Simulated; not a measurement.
# Monolayer SnO, strain -1 %: surface electronic structure, part 2 of 3

Aim: the bands that angle-resolved photoemission would see on monolayer SnO, strain -1 %, and the vacuum level. Spin–orbit coupling is left out of the bands unless a step names it.

DFT, PBEsol, plane-wave PAW, scalar-relativistic; PAW set soft_1.

So far, gap on the k-mesh (eV): step 2 (relaxing the atoms) 2.57.

## (3) Layer-resolved bands, DOS and potential (continued)

A(k,E), top over k along the path and E. Zero: valence-band maximum.

Ten even steps from '_' (0.00 eV⁻¹) to '@' (1.49 eV⁻¹), each cell a mean:
```
::..__++****--==--..====::..::__..====..__......--##@@======
::--::::======**##@@**##++++==--------..__..======**--====++
____::..__..--::::..==::**============**##++::--++____..--::
______::--::________..**++--::____________..==**====::--____
____::++++--______..==..::------__________::--____::**::____
++**++..__..--------______..--==**++++++==..____::::__::----
::..__________..________________..----::--------::________..
____________________________________________________________
____________________________________________________________
____________________________________________________________
____________________________________________........________
::--::::::::::::::::::::::--::__::----------::......::::::::
==--..______________________--**++------::..________________
____....________________..--::____......::----::::....______
____________________..::::__________________________________
______..::....____..::..____________________________________
____..__________________....____________________....________
....________::----____________..........____....____::------
__......::::..____::..__________........::::..____::..______
______::........____..____......____________..::::..__......
__....________________....____________________..____________
--..____________________..__________________________________
```
Columns: k along the path (Å⁻¹) from 0 to 3.22 (not evenly spaced); rows upwards: E (eV) from -6.42 to 6.37.

A(k,E), middle over k along the path and E. Zero: valence-band maximum.

Values in eV⁻¹, 12 rows by 16 columns, each cell a mean:
```
0.75 0.37 0.41 0.22 0.21 0.35 0.38 0.43 0.16 0.19 0.06 0.24 0.36 0.49 0.32 0.20
0.05 0.45 0.16 0.13 0.12 0.15 0.65 0.30 0.21 0.22 0.31 0.32 0.52 0.47 0.09 0.13
0.07 0.31 0.74 0.55 0.42 0.73 0.18 0.16 0.15 0.05 0.04 0.12 0.07 0.33 0.76 0.41
0.29 0.07 0.03 0.28 0.41 0.04 0.01 0.02 0.09 0.17 0.19 0.11 0.10 0.05 0.08 0.42
0.01 0.01 0.01 0.02 0.02 0.02 0.01 0.01 0.02 0.02 0.02 0.02 0.01 0.01 0.02 0.02
0.03 0.05 0.07 0.06 0.06 0.07 0.06 0.05 0.06 0.07 0.05 0.06 0.16 0.16 0.08 0.06
0.53 0.33 0.48 0.97 1.05 1.03 1.05 1.06 1.14 1.01 1.03 0.38 0.17 0.19 0.39 0.99
0.07 0.41 0.52 0.24 0.25 0.12 0.25 0.23 0.62 0.92 0.94 1.56 1.06 0.84 0.71 0.29
0.59 0.95 1.06 1.14 1.10 0.92 0.58 0.79 0.27 0.05 0.05 0.08 0.76 0.74 1.17 1.13
1.75 0.77 0.18 0.26 0.25 0.35 0.74 0.44 0.48 0.52 0.54 0.50 0.52 0.99 0.36 0.20
0.28 1.07 1.58 1.34 1.31 1.36 0.42 0.42 0.42 0.39 0.37 0.41 0.63 0.81 1.23 1.32
0.67 0.21 0.05 0.07 0.08 0.15 0.68 0.05 0.02 0.01 0.01 0.23 0.39 0.09 0.06 0.07
```
Columns: k along the path (Å⁻¹) from 0 to 3.22 (not evenly spaced); rows upwards: E (eV) from -6.42 to 6.37.

Peaks of A(k,E) at the labelled points: for each region the eleven nearest the zero at most, each over 6 % of that point's highest, and the highest may be left out; weight and spread sum the levels within three half widths or 0.3 eV, so near peaks share levels. Peaks of the spectral function, the first 40 of 112 rows:

```
point  weight on  E (eV)  A (1/eV)  weight near the peak  rms spread of levels (eV)
    S      total    -6.3     7.959                     2                          0
    S      total   -4.06     8.071                     2                          0
    S      total   -3.34     8.031                     2                          0
    S      total   -0.66      7.94                     2                          0
    S      total    2.98     7.971                     2                          0
    S      total    5.86     7.895                     2                          0
    S        top    -6.3     1.431                  0.36                          0
    S        top   -4.06     0.992                 0.247                          0
    S        top   -3.34     0.427                 0.104                          0
    S        top   -0.66      2.55                 0.643                          0
    S        top    2.98     3.005                 0.754                          0
    S        top    5.86     1.829                 0.462                          0
    S     middle    -6.3     4.084                 1.026                          0
    S     middle   -4.06      4.96                 1.225                          0
    S     middle   -3.34     6.526                 1.632                          0
    S     middle   -0.66     2.516                 0.632                          0
    S     middle    2.98     1.591                 0.398                          0
    S     middle    5.86     3.556                 0.904                          0
    Γ      total   -5.12     4.212                     1                          0
    Γ      total    -4.8     4.247                     1                          0
    Γ      total    -3.9     4.059                     1                          0
    Γ      total   -2.66     4.125                     1                          0
    Γ      total    -2.2     4.113                     1                          0
    Γ      total   -0.76     4.094                     1                          0
    Γ      total   -0.22     4.081                     1                          0
    Γ      total    2.94     4.248                     1                          0
    Γ      total    3.24     4.245                     1                          0
    Γ      total    5.34     7.976                     3                      0.067
    Γ      total    6.02     4.216                     1                          0
    Γ        top   -5.12     0.249                 0.057                          0
    Γ        top    -4.8     0.287                 0.066                          0
    Γ        top    -3.9     1.609                 0.403                          0
    Γ        top   -2.66     0.157                 0.035                          0
    Γ        top    -2.2     0.329                  0.08                          0
    Γ        top   -0.22      1.15                 0.288                          0
    Γ        top    2.94     1.055                 0.253                          0
    Γ        top    3.24     0.776                 0.178                          0
    Γ        top    5.34     2.402                 0.781                      0.055
    Γ        top    6.02     1.606                  0.39                          0
    Γ     middle   -5.12     3.342                 0.797                          0
```

The DOS has structure finer than the step of the table below, so its rows give means over 1 eV, whole bins alone (the curve runs from -22.5 to 6.21 eV). Peaks (eV: height): total -20.2: 60.2; O 2p -4.8: 2.17, -4.6: 2.16, -4.0: 2.25, -2.4: 2.58; Sn 5s -7.2: 1.89, -6.8: 1.02, -6.3: 0.815, -0.2: 1.11; Sn 5p 3.4: 2.30, 4.2: 1.44, 5.4: 3.34, 5.9: 2.74; O 2s -20.6: 1.44, -17.4: 1.75, -16.8: 1.74, -16.5: 1.28.

The DOS by E, zero at the valence-band maximum; means over each step; values in states/eV/cell:

```
E (eV)   total     O 2p    Sn 5s    Sn 5p     O 2s    Sn 4d
   -21    2.76  0.00221  0.00787   0.0433    0.324     2.38
   -20    17.2   0.0654   0.0110   0.0268    0.123     17.0
   -19   0.352  0.00141   0.0458   0.0523    0.220   0.0320
   -18    1.13  0.00909   0.0764    0.170    0.712    0.161
   -17    1.96   0.0109   0.0339    0.212     1.43    0.272
   -16   0.554  0.00134  0.00122   0.0183    0.465   0.0659
   -15       0        0        0        0        0        0
   -14       0        0        0        0        0        0
   -13       0        0        0        0        0        0
   -12       0        0        0        0        0        0
   -11       0        0        0        0        0        0
   -10       0        0        0        0        0        0
    -9  9.0e-4   4.8e-4   3.6e-4   5.9e-5        0        0
    -8   0.531    0.280    0.220   0.0229  0.00618  0.00184
    -7    1.94    0.970    0.891   0.0378   0.0333  0.00565
    -6   0.783    0.376    0.337  0.00970   0.0557  0.00179
    -5    2.43     1.60    0.272    0.464   0.0647   0.0155
    -4    2.30     1.62    0.188    0.416   0.0487   0.0122
    -3    1.86     1.55   0.0331    0.224   0.0252   0.0123
    -2    1.84     1.40    0.151    0.240   0.0256  0.00932
    -1    2.58     1.33    0.596    0.614   0.0152  0.00353
     0    1.72    0.738    0.443    0.523   7.9e-4  0.00148
     1       0        0        0        0        0        0
     2  0.0394  0.00105  0.00212   0.0305  0.00360        0
     3    2.29    0.246    0.108     1.59    0.183  0.00223
     4    1.94    0.265    0.172     1.21    0.100  0.00196
     5    2.68    0.367    0.105     1.67   0.0548  0.00232
```

Simulated valence spectra by photon energy, shown to 13 eV, since a deeper line would dwarf them at some energies; the 100 % can be that line's tail at the edge; this run's widths, added to any smearing of the DOS itself: Gaussian 0.15 eV, Lorentzian 0.2 eV plus 0.05 an eV of depth. The intensity by binding energy, zero at the valence-band maximum; values in % of the maximum within 13 eV:

```
binding energy (eV)  21.2 eV  60 eV  150 eV  1486.7 eV  8047.8 eV
                 -1     3.28   4.31    3.38       5.91       3.19
                  0     50.0   42.7    46.4       61.4       60.2
                  1     70.5   64.6    69.1       69.8       68.1
                  2     72.3   71.6    72.5       36.7       25.1
                  3     83.4   83.4    82.5       30.9       14.2
                  4     91.9   90.5    93.3       55.8       38.6
                  5     84.3   83.1    85.0       56.1       38.4
                  6     26.7   31.5    34.4       40.1       35.9
                  7     46.6   53.6    59.3       74.5       80.6
                  8     17.4   22.4    21.5       31.8       27.7
                  9     3.59   8.64    5.03       15.6       6.43
                 10     1.61   7.62    2.91       15.6       3.91
                 11    0.985   8.39    2.52       18.2       3.59
                 12        -   10.1    2.74       22.7       3.96
```

Maxima picked by a test of local sharpness, so broad peaks and shoulders can be missing; peaks within 0.45 eV of a curve's cut are left out. Valence peaks, by row:

```
photon energy (eV)  binding energy (eV)  height (% of the maximum within 13 eV)  main shell  its share (%)
              21.2                7.118                                   48.65        O 2p          98.03
              21.2                4.668                                   95.15        O 2p          90.39
              21.2                4.068                                   93.25        O 2p          91.11
              21.2                3.568                                   85.68        O 2p          92.59
              21.2                2.368                                     100        O 2p          95.03
              21.2                1.318                                   71.37        O 2p           84.7
              21.2               0.6181                                   95.25        O 2p          85.95
                60                20.22                                    1441       Sn 4d          99.37
                60                7.118                                   55.69        O 2p          85.13
                60                4.668                                   93.62        O 2p          91.32
                60                4.068                                   91.78        O 2p          92.01
                60                3.568                                   84.31        O 2p          93.52
                60                2.368                                     100        O 2p          94.46
                60                1.318                                   65.29        O 2p          92.03
                60               0.6181                                   86.84        O 2p          93.71
               150                20.37                                   43.94        O 2s          57.45
               150                17.02                                   92.07        O 2s          97.41
               150                7.118                                   61.41        O 2p          77.11
               150                4.668                                   97.18        O 2p          87.88
               150                4.068                                   94.99        O 2p          88.81
               150                3.568                                   84.06        O 2p           93.7
               150                2.368                                     100        O 2p          94.36
               150                1.318                                   70.13        O 2p          85.58
               150               0.6181                                   92.71        O 2p          87.69
              1487                20.22                                    3228       Sn 4d          99.06
              1487                7.118                                   77.66       Sn 5s          75.64
              1487                4.718                                   64.33       Sn 5s          33.41
              1487                4.118                                   59.11       Sn 5s          33.29
              1487                2.368                                    39.1       Sn 5p           25.5
              1487                1.218                                   72.21       Sn 5s          52.94
              1487               0.2181                                     100       Sn 5s          54.53
              8048                20.22                                   415.9       Sn 4d           97.5
              8048                7.118                                   84.79       Sn 5s          95.56
              8048                5.468                                   38.29       Sn 5s          80.05
              8048                4.718                                    45.7       Sn 5s          64.88
              8048                4.118                                   41.83       Sn 5s          64.89
              8048                1.218                                   69.25       Sn 5s          76.14
              8048               0.2181                                     100       Sn 5s          75.21
```

From the valence-band maximum. Table of planar mean, electrostatic potential by z:

```
z (Å)  planar mean, electrostatic potential (eV)
    0                                       5.40
    1                                       5.40
    2                                       5.40
    3                                       5.40
    4                                       5.40
    5                                       5.36
    6                                       4.84
    7                                      -1.44
    8                                      -3.60
    9                                      -7.03
   10                                      -3.10
   11                                       1.31
   12                                       5.10
   13                                       5.38
   14                                       5.40
   15                                       5.40
   16                                       5.40
   17                                       5.40
```

The intensity has structure finer than the step of the table below, so its rows give means over 1 eV, whole bins alone (the curve runs from -22.5 to 1.41 eV). Peaks (eV: height): O K -7.1: 47.4, -2.6: 99.9, -0.7: 82.6; O K, E along x -2.4: 113; O K, E along y -4.8: 83.6, -0.9: 107; O K, E along z -7.1: 45.3, -4.0: 140, -0.3: 93.3.

Shapes are the site's partial DOS without matrix elements, which overweights lines from ligand s bands. The intensity by emission energy less the core level's binding energy, zero at the valence-band maximum; means over each step; values in % of the unpolarised maximum:

```
emission energy less the core level's binding energy (eV)    O K  O K, E along x  O K, E along y  O K, E along z
                                                      -21   1.13            1.21            1.19           0.973
                                                      -20   1.75            1.87            1.85            1.52
                                                      -19  0.870           0.978           0.983           0.649
                                                      -18  0.731           0.909           0.949           0.334
                                                      -17  0.695           0.866           0.930           0.288
                                                      -16  0.473           0.551           0.577           0.291
                                                      -15  0.389           0.421           0.421           0.326
                                                      -14  0.431           0.456           0.447           0.389
                                                      -13  0.532           0.561           0.545           0.488
                                                      -12  0.706           0.750           0.723           0.645
                                                      -11   1.03            1.11            1.06           0.912
                                                      -10   1.75            1.97            1.84            1.45
                                                       -9   4.98            6.32            5.53            3.10
                                                       -8   22.3            27.0            24.2            15.8
                                                       -7   44.0            46.0            45.7            40.4
                                                       -6   38.0            41.6            42.1            30.2
                                                       -5   79.7            75.3            75.7            87.9
                                                       -4   95.1            75.5            73.7             136
                                                       -3   95.5            91.1            85.0             110
                                                       -2   83.5             103            97.9            49.5
                                                       -1   75.9            86.0             101            40.8
                                                        0   47.1            33.3            39.1            68.9
```

The run (SCF, states at listed k-points and DOS, PBEsol, SnO, 4 atoms, k-mesh 8×8×1, cutoff 420 eV) took 9.6 s on 4 threads of Arm Neoverse V2, shared host.

(Continued in part 3 of 3.)

[Logs are printed without paths, hosts, clocks, repeated set-up lines and the standing remarks that a program may print on its own settings, such as how far it seeks lower states.]

[Hosts, paths, dates, database ids (printed as entryN), source tags and the programs' standing remarks are cut or masked in the printed files.]

[Maps of the electrostatic potential energy from the program leave out the sawtooth potential of an applied field or a dipole correction, so their vacuum need not be flat; work functions include it.]
